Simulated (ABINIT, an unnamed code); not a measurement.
# Do two plane-wave codes agree on Sr2SiS4 (P2_1/m)?, part 3 of 3

At matched settings, how closely do two programs agree for Sr2SiS4 (P2_1/m)?

ABINIT 10.8.3 and the unnamed code; LDA and many-body steps on it, plane waves. Known limits of the many-body steps: not at the basis limit; no spin-orbit coupling; coarse k mesh.

So far. Step 6 (ABINIT, norm-conserving, contour deformation): Against G0W0 in ABINIT (2×2×2 mesh, 267 bands, screening to 114.3 eV, Godby-Needs plasmon pole), the gap moves by −0.034 eV. Step 7 (unnamed code, norm-conserving, Godby-Needs plasmon pole): Against G0W0 in ABINIT (2×2×2 mesh, 267 bands, screening to 114.3 eV, Godby-Needs plasmon pole), the gap moves by +0.008 eV.

## (8) the unnamed code, PAW, contour deformation

This step: G0W0 on LDA, plane waves, PAW.

input.yaml reads:

```yaml
crystal:
  lattice:
    - [6.6087392105, 0.0, 0.0]
    - [0.0, 6.65954238, 0.0]
    - [-2.5827482587, 0.0, 7.848229828]
  atoms:
    - { symbol: Sr, position: [0.2836712, 0.75, 0.95180912] }
    - { symbol: Sr, position: [0.7163288, 0.25, 0.04819088] }
    - { symbol: Sr, position: [0.2248299, 0.75, 0.42926377] }
    - { symbol: Sr, position: [0.7751701, 0.25, 0.57073623] }
    - { symbol: Si, position: [0.72130103, 0.75, 0.7968462] }
    - { symbol: Si, position: [0.27869897, 0.25, 0.2031538] }
    - { symbol: S, position: [0.88645343, 0.75, 0.06157594] }
    - { symbol: S, position: [0.11354657, 0.25, 0.93842406] }
    - { symbol: S, position: [0.91690048, 0.75, 0.63566798] }
    - { symbol: S, position: [0.08309952, 0.25, 0.36433202] }
    - { symbol: S, position: [0.51038414, 0.50196672, 0.7372482] }
    - { symbol: S, position: [0.48961586, 0.00196672, 0.2627518] }
    - { symbol: S, position: [0.48961586, 0.49803328, 0.2627518] }
    - { symbol: S, position: [0.51038414, 0.99803328, 0.7372482] }
kpoints:
  mp_grid: { grid: [2, 2, 2] }
hamiltonian:
  xc: lda
scf:
  occupations: { method: fixed }
gw:
  n_empty_bands: 219
  ecut_chi: 114.29
  qp_bands: [v2, c2]
  qp_kpoints: [[0.0, 0.0, 0.0], [0.5, 0.0, 0.0]]
  screening: { model: contour_deformation }
```

Launch:

```bash
$ dft run input.yaml --threads 16 --pin off --max-ram 29491MiB --backend cpu --events-out ev --progress --plain --runs-dir out
```

Numbers of over 12 decimals in the logs are rounded to 6 here.

What it wrote:

```text
[...]
Crystal: 14 atoms, lattice volume = 345.410 Å³
Basis set: ecut = 420 eV, 6751 PW (Γ)
Bands: 62, of which v1, the nominal top of the filled ones, is band 48 counted from 1 (47 counted from 0)
Symmetry: 4 space group operations
[...]
k-points: 8
[...]
SCF iter   1: F=—  HF=-21973.506394 eV  |F-HF|=—  |Δ(HF+E_count)|=         —  Δρ=5.24e-3  dr2=9.10e-2  ethr=1.77e-3  ⟨swp⟩=6.6  Hψ=1997  notcnv=0  defer=91
[...]
SCF iter   7: F=-21973.484070 eV  HF=-21973.484070 eV  |F-HF|=1.40e-8  |Δ(HF+E_count)|=   8.86e-8  Δρ=2.04e-6  dr2=2.62e-8  ethr=1.04e-10  ⟨swp⟩=19.4  Hψ=3235  notcnv=0
SCF 1 converged in 7 iterations: F = -21973.484070 eV  dr2 = 2.62e-8
[...]
NSCF: frozen V_eff on 8 k-points
G₀W₀ screening: q 1/8
[... further progress lines ...]
[...]
SCF converged after 7 iterations
Free energy (F): -21973.484070 eV
[...]
Internal energy: -21973.484070 eV  (E = F + TS)
E sigma→0 (E₀):  -21973.484070 eV
Fermi energy:    5.302184 eV
[...]
--- Band table (eV; the first three rows and the last of 8) ---
  k-point 0: bands = [... 44 lower, 4.8003, 4.9610, 5.0852, 5.3022, 8.4349, 8.7266, 8.8293, 9.1309, ... 10 higher]
  k-point 1: bands = [... 44 lower, 4.6760, 4.8355, 5.0369, 5.1967, 8.6862, 8.9316, 8.9881, 9.1424, ... 10 higher]
  k-point 2: bands = [... 44 lower, 4.4871, 4.4871, 4.9188, 4.9188, 8.8956, 8.8956, 9.3332, 9.3332, ... 10 higher]
  k-point 7: bands = [... 44 lower, 4.5858, 4.5858, 4.6967, 4.6967, 9.3420, 9.3420, 9.4582, 9.4582, ... 10 higher]
--- G₀W₀: contour deformation, 6 samples at zero and on the imaginary axis and 1 off it, 8 q-points, 219 empty bands' worth ---
[...]
0    47      5.0852   -18.1737     2.5450   -15.2969  0.7687     4.7520     4.7534  root
     0    48      5.3022   -18.0377     2.4974   -15.2144  0.7634     4.9749     4.9763  root
     0    49      8.4349    -7.3497    -3.6314   -12.0868  0.8012     9.5558     9.5407  root
     0    50      8.7266    -6.0621    -3.7305   -11.0716  0.8078    10.0270    10.0055  root
     4    47      5.0638   -17.8519     2.5437   -14.9651  0.7639     4.7190     4.7206  root
     4    48      5.1172   -18.2306     2.5336   -15.3766  0.7691     4.7955     4.7968  root
     4    49      8.0574    -5.9358    -3.5823   -10.7169  0.8089     9.2739     9.2562  root
     4    50      8.4694    -7.1530    -3.5471   -11.8888  0.8006     9.6756     9.6580  root
```

Run time: 56 s. Hardware: 16 threads of Arm Neoverse N1, shared host; peak memory 2.6 GiB; 14 min of CPU time.

This step gave:

- G0W0 gap on the points computed: 4.280 eV
- starting gap on the mesh: 2.755 eV
- Z at the valence top: 0.7634
- Z at the conduction bottom: 0.8089
- k of the valence top: 0, 0, 0
- k of the conduction bottom: -0.5, 0, 0
- gap by the linearised equation: 4.299 eV

Against G0W0 in ABINIT (2×2×2 mesh, 267 bands, screening to 114.3 eV, contour deformation), the gap moves by −0.221 eV.

## (9) the unnamed code, norm-conserving, contour deformation

This step: G0W0 on LDA, plane waves, norm-conserving pseudopotentials.

Edit input.yaml of step 8 so:

```diff
@@ -24,2 +24,3 @@
   xc: lda
+  pseudopotentials: { kind: nc, accuracy: standard }
 scf:
@@ -32 +33,4 @@
   screening: { model: contour_deformation }
+  pair_densities: pseudo
+basis:
+  ecutwfc: 761.92
```

What it wrote:

```text
[...]
Crystal: 14 atoms, lattice volume = 345.410 Å³
Basis set: ecut = 761.92 eV, 16459 PW (Γ)
Bands: 62, of which v1, the nominal top of the filled ones, is band 48 counted from 1 (47 counted from 0)
Symmetry: 4 space group operations
[...]
k-points: 8
[...]
0    49      8.4839    -5.3848    -3.6136    -9.8801  0.8000     9.3750     9.3657  root
     0    50      8.7778    -5.0955    -3.6900    -9.9483  0.8075     9.9581     9.9407  root
     4    47      5.1129   -15.9973     2.6054   -12.7313  0.7623     4.4461     4.4522  root
     4    48      5.1661   -16.2618     2.5930   -13.0177  0.7676     4.5095     4.5150  root
     4    49      8.1089    -5.1223    -3.5438    -9.7638  0.8086     9.2212     9.2066  root
     4    50      8.5174    -5.5294    -3.5131   -10.0089  0.7996     9.4949     9.4837  root
[key lines of the parts left out:]
SCF converged after 9 iterations
Free energy (F): -6392.051968 eV
Fermi energy:    5.350298 eV
```

It took 74 s on 16 threads; peak memory 4.8 GiB.

Numbers from this step:

- G0W0 gap on the points computed: 4.516 eV
- starting gap on the mesh: 2.759 eV
- k of the valence top: 0, 0, 0
- k of the conduction bottom: -0.5, 0, 0
- gap by the linearised equation: 4.537 eV

Against G0W0 in ABINIT (2×2×2 mesh, 267 bands, screening to 114.3 eV, contour deformation), the gap moves by +0.015 eV.

## (10) Side by side

Times are wall times on the hardware named with each run, good to a factor of about two. A run's time includes the screening step that it read.

```
                                              run   mesh  bands  screening cutoff (eV)  DFT gap (eV)  gap on the mesh (eV)  direct (eV)  ε∞ used    time
ABINIT, norm-conserving, Godby-Needs plasmon pole  2×2×2    267                  114.3         2.767                 4.535        4.671     4.86       -
     ABINIT, norm-conserving, contour deformation  2×2×2    267                  114.3         2.767                 4.501        4.651     4.87       -
unnamed code, norm-conserving, Godby-Needs plasmon pole  2×2×2    267                 114.29         2.759                 4.543            -     4.86    64 s
                unnamed, PAW, contour deformation  2×2×2    267                 114.29         2.755                 4.280            -     4.87    56 s
    unnamed, norm-conserving, contour deformation  2×2×2    267                 114.29         2.759                 4.516            -     4.86    74 s
```

## (11) Summary of results

```yaml
abinit_norm_conserving_godby_needs_plasmon_pole: 4.535 eV
abinit_norm_conserving_contour_deformation: 4.501 eV
dft_norm_conserving_godby_needs_plasmon_pole: 4.543 eV
dft_paw_contour_deformation: 4.280 eV
dft_norm_conserving_contour_deformation: 4.516 eV
known_limits: not at the basis limit; no spin-orbit coupling; coarse k mesh
```

In words: unnamed code, norm-conserving, Godby-Needs plasmon pole lies +0.008 eV from ABINIT, norm-conserving, Godby-Needs plasmon pole; the starts differ by −0.008 eV and the shifts by +0.016 eV. The unnamed code solves the quasiparticle equation for its root while ABINIT linearises it; linearised, the unnamed code gives 4.556 eV, +0.021 eV from ABINIT. The unnamed code, PAW, contour deformation lies −0.221 eV from ABINIT, norm-conserving, contour deformation; the starts differ by −0.011 eV and the shifts by −0.210 eV. The unnamed code solves the quasiparticle equation for its root while ABINIT linearises it; linearised, the unnamed code gives 4.299 eV, −0.202 eV from ABINIT. The unnamed code, norm-conserving, contour deformation lies +0.015 eV from ABINIT, norm-conserving, contour deformation; the starts differ by −0.008 eV and the shifts by +0.023 eV. The unnamed code solves the quasiparticle equation for its root while ABINIT linearises it; linearised, the unnamed code gives 4.537 eV, +0.036 eV from ABINIT. Rows with PAW differ in potentials and in the treatment of core-valence exchange; only pairs with norm-conserving files and the same frequency model test the programs themselves. The unnamed code builds its density on the GW mesh itself and its time holds the whole chain; ABINIT read a density from a denser mesh. Bands and cutoff are finite, so the gap is not at the basis limit. The miss can reach some tenths of an eV and take either sign; the mesh is an error of its own. In the G0W0 runs levels were corrected at 2 k points alone, so a gap called «on the mesh» is the least over those, and an edge elsewhere would be missed. The 2×2×2 mesh is coarse for this cell (its supercell is 13 Å along the shortest edge). The RPA ε∞ on it, from the LDA start, is 4.66, 4.72 and 5.20; such meshes misread the long-range screening, most where the gap is narrow. The many-body steps are scalar-relativistic: spin-orbit coupling is not in them.

[Paths, hosts, dates, memory and timing lines, banners, echoed tables and standing remarks are left out of the program output.]

[Logs are printed without paths, hosts, clocks, repeated set-up lines and the standing remarks that a program may print on its own settings, such as how far it seeks lower states.]

[Runs of the session that timed out or met a known fault of the program may be left out.]

[Hosts, paths, dates, database ids (printed as entryN), source tags and the programs' standing remarks are cut or masked in the printed files.]

[G0W0 gaps are taken among the corrected bands and points alone; a level outside them can change the order at an edge.]

[Where the unnamed code stands beside ABINIT at settings called matched, ABINIT's density can come from a denser mesh and the files from another edition; pairs whose starting gaps differed by over 0.03 eV were left out, so agreement reads better than it is.]
